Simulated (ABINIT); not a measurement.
# Excitons of GaP (F-43m): kernels and approximations, part 2 of 3

How far does the k mesh set the exciton binding of GaP (F-43m)?

ABINIT 10.8.3; PBE and many-body steps on it, plane waves. Known limits of the many-body steps: not at the basis limit; no spin-orbit coupling; coarse k mesh; bindings not settled in the k mesh.

So far. Step 5 (Dielectric constant by perturbation theory): The field response gives a mean ε∞ of 10.66, which the model screening below takes as its input. Step 6 (Excitons): The lowest state lies at 2.521 eV, 0.150 eV under the direct gap.

**7. Model screening**

Level of this step: Bethe-Salpeter equation on PBE with a scissors shift, plane waves, norm-conserving pseudopotentials (ABINIT).

run.abi reads:

```
acell 3*1.0 Angstrom
rprim 
  0.000000000000 2.725250000000 2.725250000000
  2.725250000000 0.000000000000 2.725250000000
  2.725250000000 2.725250000000 0.000000000000
ntypat 2
znucl 31 15
natom 2
typat 1 2
xred 
  0.000000000000 0.000000000000 0.000000000000
  0.250000000000 0.250000000000 0.250000000000
pp_dirpath "pseudos"
pseudos "Ga.upf, P.upf"
ecut 45
ngkpt 4 4 4
nshiftk 1
shiftk 0 0 0
kptopt 1
chksymbreak 0
istwfk *1
occopt 1
irdwfk 1
optdriver 99
bs_calctype 1
mbpt_sciss 0.862 eV
bs_loband 11
nband 14
bs_exchange_term 1
bs_coulomb_term 21
bs_coupling 0
bs_algorithm 1
bs_freq_mesh 0 6 0.05 eV
zcut 0.1 eV
ecuteps 3
ecutwfn 22.5
inclvkb 2
mdf_epsinf 10.66
irdden 1
indata_prefix "in"
outdata_prefix "out"
tmpdata_prefix "tmp"
```

Launch:

```sh
$ OMP_NUM_THREADS=1 mpirun -n 4 abinit run.abi > log
```

Numbers of over 12 decimals in the logs are rounded to 6 here.

The log of the run:

```text
.Version 10.8.3 of ABINIT. v10.8.2 released Aug 2026.

 Symmetries : space group F-4 3 m (#216); Bravais cF (face-center cubic)
[... echo of the input left out ...]
== DATASET  1 ==================================================================
-   mpi_nproc: 4, omp_nthreads: 1 (-1 if OMP is not activated)

--- !DatasetInfo
iteration_state: {dtset: 1, }
dimensions: {natom: 2, nkpt: 8, mband: 14, nsppol: 1, nspinor: 1, nspden: 1, mpw: 1411, }
cutoff_energies: {ecut:  22.5, pawecutdg:  -1.0, }
electrons: {nelect:   2.60000000E+01, charge:   0.00000000E+00, occopt:   1.00000000E+00, tsmear:   1.00000000E-02, }

 Exciton: Calculation of dielectric properties by solving the Bethe-Salpeter equation
 in frequency domain and reciprocal space on a transitions basis set.
 Based on a program developed by L. Reining, V. Olevano, F. Sottile,
 S. Albrecht, and G. Onida. Incorporated in ABINIT by M. Giantomassi.

.Using double precision arithmetic ; gwpc =  8

[... cell and pseudopotentials left out ...]
--------------------------------------------------------------------------------

 ==== K-mesh for the wavefunctions ====
 Number of points in the irreducible wedge :     8
[... list of points left out ...]
 Together with 24 symmetry operations and time-reversal symmetry
 yields    64 points in the full Brillouin Zone.

 ==== Q-mesh for the screening function ====
 Number of points in the irreducible wedge :     8
[... list of points left out ...]
 Together with 24 symmetry operations and time-reversal symmetry
 yields    64 points in the full Brillouin Zone.

 vcoul_init : cutoff-mode = AUXILIARY_FUNCTION
 q-points for optical limit:   1
     1)      0.000010    0.000020    0.000030
 setmesh: FFT mesh size selected  =    24x   24x   24
[...]
q = (  0.819644  0.819644  0.000000) [r.l.u.]
 Number of electrons calculated from density =   25.6824; Expected =   26.0000
 average of density, n =  0.094013
 r_s =    1.3643
 omega_plasma =   29.5767 [eV]

. Writing resonant excitonic Hamiltonian on file out_BSR; file size=   0.00 [Gb].
 Direct diagonalization of the resonant excitonic Hamiltonian, Matrix size= 192
. Using LAPACK sequential version.
 Excitonic eigenvalues in eV up to n=   32
   2.41286   2.41299   2.41299   3.32675   3.33480   3.33499   3.35317   3.36163
   3.36184   3.38062   3.38084   3.40211   3.40217   3.41500   3.41549   3.41550
   3.41863   3.41867   3.41867   3.41877   3.41877   3.42551   3.42772   3.42774
   3.42957   3.43288   3.43289   4.45672   4.45692   4.45703   4.46460   4.46480

 First excitonic eigenvalue=    2.41 [eV]
 Last  excitonic eigenvalue=   11.88 [eV]

 GW  direct gap       2.67  0.00 [eV]
 EXC direct gap       2.41  0.00 [eV]
 EXC binding energy   0.26  0.00 [eV]

 Excitonic eigenvalues up to the GW energy gap [eV]
  1 (  2.41  0.00)
  2 (  2.41  0.00)
  3 (  2.41  0.00)

 Macroscopic dielectric function:
 omega [eV] <KS_RPA_nlf>  <GW_RPA_nlf>  <BSE>
   0.0000  16.7367   0.0000  13.1976   0.0000  14.6513   0.0000
   0.0500  16.7419   0.0208  13.1997   0.0085  14.6544   0.0123
   0.1000  16.7574   0.0418  13.2061   0.0171  14.6635   0.0246
[...]
0.4000  17.0772   0.1771  13.3355   0.0702  14.8501   0.1017
   0.4500  17.1712   0.2027  13.3728   0.0796  14.9042   0.1156

 Writing KS-RPA macroscopic dielectric function without local fields to file: out_RPA_NLF_MDF
 Writing GW-RPA macroscopic dielectric function without local fields to file: out_GW_NLF_MDF
 Writing EXC Macroscopic dielectric function to file: out_EXC_MDF

== END DATASET(S) ==============================================================
================================================================================

 -outvars: echo values of variables after computation  --------
           etotal      0.0000000000E+00
            nband          14
             nkpt           8
          spgroup         216
 [... the other variables as echoed above ...]

 Calculation completed.
```

Elapsed: 3.2 s, on 4 MPI ranks of Arm Neoverse V2, shared host; peak memory 0.31 GiB.

This step gave:

- direct gap of the transition levels: 2.671 eV
- transitions in the window: 192
- first strong exciton (over a fiftieth of the strongest listed): 2.413 eV
- lowest state: 2.413 eV
- binding of the lowest state below the direct gap: 0.2581 eV
- Coulomb term of one mesh cell: 0.2794 eV

The binding is 0.92 times the screened Coulomb term of one mesh cell (0.28 eV), so it is not shown settled.

The lowest state lies at 2.413 eV, 0.258 eV under the direct gap.

Mean over the three Cartesian directions of q; broadening 0.1 eV; transition window only. Limits: finite bands, cutoff and mesh; no spin-orbit coupling; coarse k mesh; exciton not shown settled in the k mesh. ε₂ against photon energy; read off at these points:

```csv
photon energy (eV),BSE,no electron-hole interaction,"Kohn-Sham, no shift"
0.00,0,0,0
0.15,0.0370,0.0257,0.0629
0.30,0.0752,0.052,0.129
0.50,0.130,0.0892,0.230
0.65,0.176,0.120,0.322
0.80,0.229,0.153,0.438
0.95,0.291,0.192,0.596
1.15,0.397,0.253,0.935
1.30,0.502,0.311,1.41
1.45,0.645,0.383,2.44
1.60,0.851,0.476,5.56
1.75,1.17,0.605,20.1
1.95,2.05,0.877,10.2
2.10,3.77,1.24,4.89
2.25,9.86,1.96,4.65
2.40,33.2,3.82,6.82
2.55,13.1,11.4,14.5
2.75,5.86,17.4,79.2
2.90,6.92,6.03,51.4
3.05,12.8,4.50,14.8
3.20,38.6,5.61,7.11
3.35,104,10.1,4.91
3.40,79.0,13.4,4.66
3.55,21.4,44.8,5.11
3.70,8.86,87.5,9.16
3.85,5.33,23.2,25.7
4.00,4.29,9.18,13.7
4.20,5.37,5.02,19.8
4.35,11.7,4.71,60.0
4.45,23.8,5.61,74.3
4.50,23.5,6.68,74.0
4.65,12.5,17.7,22.0
4.80,22.7,19.1,8.18
4.95,58.7,12.5,4.27
5.00,54.5,14.3,3.59
5.15,37.4,39.2,2.35
5.30,11.0,72.6,1.72
5.45,4.92,38.3,1.46
5.65,2.47,8.74,2.26
5.80,1.73,4.47,1.72
5.95,1.36,2.77,1.29
```

**8. Empty states on the mesh, 6×6×6 mesh, 25 bands**

This step: DFT, PBE, plane waves, norm-conserving pseudopotentials.

run.abi reads:

```
acell 3*1.0 Angstrom
rprim 
  0.000000000000 2.725250000000 2.725250000000
  2.725250000000 0.000000000000 2.725250000000
  2.725250000000 2.725250000000 0.000000000000
ntypat 2
znucl 31 15
natom 2
typat 1 2
xred 
  0.000000000000 0.000000000000 0.000000000000
  0.250000000000 0.250000000000 0.250000000000
pp_dirpath "pseudos"
pseudos "Ga.upf, P.upf"
ecut 45
ngkpt 6 6 6
nshiftk 1
shiftk 0 0 0
kptopt 1
chksymbreak 0
iscf -2
irdden 1
istwfk *1
nband 25
nbdbuf 4
tolwfr 1e-09
nstep 60
prtvol 0
indata_prefix "in"
outdata_prefix "out"
tmpdata_prefix "tmp"
```

The log of the run:

```text
.Version 10.8.3 of ABINIT. v10.8.2 released Aug 2026.

 Symmetries : space group F-4 3 m (#216); Bravais cF (face-center cubic)
[... echo of the input left out ...]
== DATASET  1 ==================================================================
-   mpi_nproc: 4, omp_nthreads: 1 (-1 if OMP is not activated)

--- !DatasetInfo
iteration_state: {dtset: 1, }
dimensions: {natom: 2, nkpt: 16, mband: 25, nsppol: 1, nspinor: 1, nspden: 1, mpw: 3954, }
cutoff_energies: {ecut:  45.0, pawecutdg:  -1.0, }
[...]
-0.33967   -0.26715    0.19210    0.19210    0.19210    0.25859    0.33486    0.33486
   0.33486    0.51575    0.54973    0.54973    0.64970    0.64970    0.64970    0.77415
   1.08221
 prteigrs : prtvol=0 or 1, do not print more k-points.

== END DATASET(S) ==============================================================
================================================================================

 -outvars: echo values of variables after computation  --------
            nband          25
             nkpt          16
          spgroup         216
 [... the other variables as echoed above ...]

 Calculation completed.
```

Run time: 8 s. Hardware: 4 MPI ranks; peak memory 0.28 GiB.

Numbers from this step:

```yaml
gap: 1.653 eV
k_of_the_valence_top: 0, 0, 0
k_of_the_conduction_bottom: 0.5, 0.5, 0
least_direct_gap: 1.809 eV
k_points_computed: 16
lowest_point_of_the_top_converged_band_above_the_valence_top: 11.80 eV
```

On this mesh the gap is 1.653 eV.

**9. k mesh (6×6×6)**

This step: Bethe-Salpeter equation on PBE with a scissors shift, plane waves, norm-conserving pseudopotentials.

Edit run.abi of step 8 so:

```diff
@@ -20,10 +20,21 @@
 chksymbreak 0
-iscf -2
+istwfk *1
+occopt 1
+irdwfk 1
+optdriver 99
+bs_calctype 1
+mbpt_sciss 0.862 eV
+bs_loband 11
+nband 14
+bs_exchange_term 1
+bs_coulomb_term 21
+bs_coupling 0
+bs_algorithm 1
+bs_freq_mesh 0 6 0.05 eV
+zcut 0.1 eV
+ecuteps 3
+ecutwfn 22.5
+inclvkb 2
+mdf_epsinf 10.66
 irdden 1
-istwfk *1
-nband 25
-nbdbuf 4
-tolwfr 1e-09
-nstep 60
-prtvol 0
 indata_prefix "in"
```

The log of the run:

```text
.Version 10.8.3 of ABINIT. v10.8.2 released Aug 2026.

 Symmetries : space group F-4 3 m (#216); Bravais cF (face-center cubic)
[... echo of the input left out ...]
== DATASET  1 ==================================================================
-   mpi_nproc: 4, omp_nthreads: 1 (-1 if OMP is not activated)

--- !DatasetInfo
iteration_state: {dtset: 1, }
dimensions: {natom: 2, nkpt: 16, mband: 14, nsppol: 1, nspinor: 1, nspden: 1, mpw: 1411, }
cutoff_energies: {ecut:  22.5, pawecutdg:  -1.0, }
electrons: {nelect:   2.60000000E+01, charge:   0.00000000E+00, occopt:   1.00000000E+00, tsmear:   1.00000000E-02, }

 Exciton: Calculation of dielectric properties by solving the Bethe-Salpeter equation
 in frequency domain and reciprocal space on a transitions basis set.
 Based on a program developed by L. Reining, V. Olevano, F. Sottile,
 S. Albrecht, and G. Onida. Incorporated in ABINIT by M. Giantomassi.

.Using double precision arithmetic ; gwpc =  8

[... cell and pseudopotentials left out ...]
--------------------------------------------------------------------------------

 ==== K-mesh for the wavefunctions ====
 Number of points in the irreducible wedge :    16
[... list of points left out ...]
 Together with 24 symmetry operations and time-reversal symmetry
 yields   216 points in the full Brillouin Zone.

 ==== Q-mesh for the screening function ====
 Number of points in the irreducible wedge :    16
[... list of points left out ...]
 Together with 24 symmetry operations and time-reversal symmetry
 yields   216 points in the full Brillouin Zone.

 vcoul_init : cutoff-mode = AUXILIARY_FUNCTION
 q-points for optical limit:   1
     1)      0.000010    0.000020    0.000030
 setmesh: FFT mesh size selected  =    24x   24x   24
[...]
q = (  0.819644  0.819644  0.000000) [r.l.u.]
 Number of electrons calculated from density =   25.6819; Expected =   26.0000
 average of density, n =  0.094012
 r_s =    1.3643
 omega_plasma =   29.5765 [eV]

. Writing resonant excitonic Hamiltonian on file out_BSR; file size=   0.00 [Gb].
 Direct diagonalization of the resonant excitonic Hamiltonian, Matrix size= 648
. Using LAPACK sequential version.
 Excitonic eigenvalues in eV up to n=   32
   2.48846   2.48848   2.48848   3.40679   3.41039   3.41040   3.42765   3.43134
   3.43136   3.44317   3.44318   3.44938   3.44938   3.44943   3.44958   3.44958
   3.44964   3.45037   3.45037   3.45798   3.45960   3.45961   3.46111   3.46116
   3.46218   3.46265   3.46268   3.48259   3.48259   3.48669   3.48670   3.48672

 First excitonic eigenvalue=    2.49 [eV]
 Last  excitonic eigenvalue=   11.03 [eV]

 GW  direct gap       2.67  0.00 [eV]
 EXC direct gap       2.49  0.00 [eV]
 EXC binding energy   0.18  0.00 [eV]

 Excitonic eigenvalues up to the GW energy gap [eV]
  1 (  2.49  0.00)
  2 (  2.49  0.00)
  3 (  2.49  0.00)

 Macroscopic dielectric function:
 omega [eV] <KS_RPA_nlf>  <GW_RPA_nlf>  <BSE>
   0.0000  10.8072   0.0000   8.7992   0.0000   9.4637   0.0000
   0.0500  10.8097   0.0101   8.8003   0.0045   9.4652   0.0059
   0.1000  10.8172   0.0202   8.8037   0.0091   9.4696   0.0118
[...]
0.4000  10.9714   0.0848   8.8723   0.0371   9.5591   0.0485
   0.4500  11.0165   0.0967   8.8920   0.0420   9.5849   0.0550

 Writing KS-RPA macroscopic dielectric function without local fields to file: out_RPA_NLF_MDF
 Writing GW-RPA macroscopic dielectric function without local fields to file: out_GW_NLF_MDF
 Writing EXC Macroscopic dielectric function to file: out_EXC_MDF

== END DATASET(S) ==============================================================
================================================================================

 -outvars: echo values of variables after computation  --------
           etotal      0.0000000000E+00
            nband          14
             nkpt          16
          spgroup         216
 [... the other variables as echoed above ...]

 Calculation completed.
```

The job ended after 12 s (4 MPI ranks; peak memory 0.41 GiB; 50 s of CPU time).

Numbers from this step:

```yaml
direct_gap_of_the_transition_levels: 2.671 eV
transitions_in_the_window: 648
first_strong_exciton_over_a_fiftieth_of_the_strongest_listed: 2.488 eV
lowest_state: 2.488 eV
binding_of_the_lowest_state_below_the_direct_gap: 0.1824 eV
coulomb_term_of_one_mesh_cell: 0.1862 eV
```

The binding is 0.98 times the screened Coulomb term of one mesh cell (0.19 eV), so it is not shown settled.

The lowest state lies at 2.488 eV, 0.182 eV under the direct gap.

The ε₂ has structure finer than the step of the table below, so its rows give means over 0.2 eV, whole bins alone (the curve runs from 0 to 5.95 eV). Peaks (eV: height): BSE 2.50: 10.1, 3.40: 56.1, 5.00: 43.2; no electron-hole interaction 3.65: 49.2, 5.25: 57.4; Kohn-Sham, no shift 2.80: 48.3, 4.40: 56.8.

Mean over the three Cartesian directions of q; broadening 0.1 eV; transition window only. Limits: finite bands, cutoff and mesh; no spin-orbit coupling; exciton not shown settled in the k mesh. Table of ε₂ by photon energy; means over each step:

```csv
photon energy (eV),BSE,no electron-hole interaction,"Kohn-Sham, no shift"
0.2,0.0238,0.0182,0.0410
0.4,0.0487,0.0372,0.0851
0.6,0.0758,0.0574,0.136
0.8,0.107,0.0800,0.202
1.0,0.143,0.106,0.294
1.2,0.189,0.137,0.448
1.4,0.251,0.177,0.785
1.6,0.339,0.229,2.12
1.8,0.481,0.305,6.57
2.0,0.765,0.428,2.94
2.2,1.62,0.677,2.17
2.4,6.30,1.47,3.83
2.6,5.83,5.61,13.7
2.8,2.71,4.28,38.3
3.0,4.01,2.12,11.2
3.2,12.7,3.03,4.22
3.4,44.3,8.40,3.91
3.6,16.0,35.7,9.35
3.8,5.04,18.6,17.5
4.0,3.85,5.14,19.1
4.2,7.00,3.68,32.6
4.4,19.4,6.38,49.9
4.6,18.9,17.2,17.6
4.8,30.3,16.6,5.20
5.0,38.2,28.2,2.61
5.2,19.4,48.0,2.00
5.4,5.68,28.1,2.02
5.6,2.62,7.07,3.04
5.8,1.70,3.11,2.16
```

The window of bands is narrower than in the first exciton run, so this row is not like for like with it.

**10. Empty states on the mesh, 8×8×8 mesh, 25 bands**

This step: DFT, PBE, plane waves, norm-conserving pseudopotentials.

run.abi reads:

```
acell 3*1.0 Angstrom
rprim 
  0.000000000000 2.725250000000 2.725250000000
  2.725250000000 0.000000000000 2.725250000000
  2.725250000000 2.725250000000 0.000000000000
ntypat 2
znucl 31 15
natom 2
typat 1 2
xred 
  0.000000000000 0.000000000000 0.000000000000
  0.250000000000 0.250000000000 0.250000000000
pp_dirpath "pseudos"
pseudos "Ga.upf, P.upf"
ecut 45
ngkpt 8 8 8
nshiftk 1
shiftk 0 0 0
kptopt 1
chksymbreak 0
iscf -2
irdden 1
istwfk *1
nband 25
nbdbuf 4
tolwfr 1e-09
nstep 60
prtvol 0
indata_prefix "in"
outdata_prefix "out"
tmpdata_prefix "tmp"
```

The log of the run:

```text
.Version 10.8.3 of ABINIT. v10.8.2 released Aug 2026.

 Symmetries : space group F-4 3 m (#216); Bravais cF (face-center cubic)
[... echo of the input left out ...]
== DATASET  1 ==================================================================
-   mpi_nproc: 4, omp_nthreads: 1 (-1 if OMP is not activated)

--- !DatasetInfo
iteration_state: {dtset: 1, }
dimensions: {natom: 2, nkpt: 29, mband: 25, nsppol: 1, nspinor: 1, nspden: 1, mpw: 3972, }
cutoff_energies: {ecut:  45.0, pawecutdg:  -1.0, }
[...]
-0.33967   -0.26715    0.19210    0.19210    0.19210    0.25859    0.33486    0.33486
   0.33486    0.51575    0.54973    0.54973    0.64970    0.64970    0.64970    0.77415
   1.08221
 prteigrs : prtvol=0 or 1, do not print more k-points.

== END DATASET(S) ==============================================================
================================================================================

 -outvars: echo values of variables after computation  --------
            nband          25
             nkpt          29
          spgroup         216
 [... the other variables as echoed above ...]

 Calculation completed.
```

Wall time 13 s (4 MPI ranks); peak memory 0.3 GiB; 54 s of CPU time.

This step gave:

| Property | Result |
| --- | --- |
| gap | 1.639 eV |
| k of the valence top | 0, 0, 0 |
| k of the conduction bottom | 0.375, 0.375, 0 |
| least direct gap | 1.809 eV |
| k points computed | 29 |
| lowest point of the top converged band, above the valence top | 11.80 eV |

On this mesh the gap is 1.639 eV.

**11. k mesh (8×8×8)**

This step: Bethe-Salpeter equation on PBE with a scissors shift, plane waves, norm-conserving pseudopotentials.

Edit run.abi of step 10 so:

```diff
@@ -20,10 +20,21 @@
 chksymbreak 0
-iscf -2
+istwfk *1
+occopt 1
+irdwfk 1
+optdriver 99
+bs_calctype 1
+mbpt_sciss 0.862 eV
+bs_loband 11
+nband 14
+bs_exchange_term 1
+bs_coulomb_term 21
+bs_coupling 0
+bs_algorithm 1
+bs_freq_mesh 0 6 0.05 eV
+zcut 0.1 eV
+ecuteps 3
+ecutwfn 22.5
+inclvkb 2
+mdf_epsinf 10.66
 irdden 1
-istwfk *1
-nband 25
-nbdbuf 4
-tolwfr 1e-09
-nstep 60
-prtvol 0
 indata_prefix "in"
```

The log of the run:

```text
.Version 10.8.3 of ABINIT. v10.8.2 released Aug 2026.

 Symmetries : space group F-4 3 m (#216); Bravais cF (face-center cubic)
[... echo of the input left out ...]
== DATASET  1 ==================================================================
-   mpi_nproc: 4, omp_nthreads: 1 (-1 if OMP is not activated)

--- !DatasetInfo
iteration_state: {dtset: 1, }
dimensions: {natom: 2, nkpt: 29, mband: 14, nsppol: 1, nspinor: 1, nspden: 1, mpw: 1411, }
cutoff_energies: {ecut:  22.5, pawecutdg:  -1.0, }
[...]
Writing KS-RPA macroscopic dielectric function without local fields to file: out_RPA_NLF_MDF
 Writing GW-RPA macroscopic dielectric function without local fields to file: out_GW_NLF_MDF
 Writing EXC Macroscopic dielectric function to file: out_EXC_MDF

== END DATASET(S) ==============================================================
================================================================================

 -outvars: echo values of variables after computation  --------
           etotal      0.0000000000E+00
            nband          14
             nkpt          29
          spgroup         216
 [... the other variables as echoed above ...]

 Calculation completed.
```

It took 64 s on 4 MPI ranks; peak memory 0.57 GiB; 4.2 min of CPU time.

Numbers from this step:

- direct gap of the transition levels: 2.671 eV
- transitions in the window: 1536
- first strong exciton (over a fiftieth of the strongest listed): 2.532 eV
- lowest state: 2.532 eV
- binding of the lowest state below the direct gap: 0.1391 eV
- Coulomb term of one mesh cell: 0.1397 eV

The binding is 1.00 times the screened Coulomb term of one mesh cell (0.14 eV), so it is not shown settled.

The lowest state lies at 2.532 eV, 0.139 eV under the direct gap.

The window of bands is narrower than in the first exciton run, so this row is not like for like with it.

(Part 2 of 3 ends here.)

[Paths, hosts, dates, memory and timing lines, banners, echoed tables and standing remarks are left out of the program output.]

[Logs are printed without paths, hosts, clocks, repeated set-up lines and the standing remarks that a program may print on its own settings, such as how far it seeks lower states.]

[Runs of the session that timed out or met a known fault of the program may be left out.]

[Hosts, paths, dates, database ids (printed as entryN), source tags and the programs' standing remarks are cut or masked in the printed files.]

[G0W0 gaps are taken among the corrected bands and points alone; a level outside them can change the order at an edge.]

[Where the unnamed code stands beside ABINIT at settings called matched, ABINIT's density can come from a denser mesh and the files from another edition; pairs whose starting gaps differed by over 0.03 eV were left out, so agreement reads better than it is.]
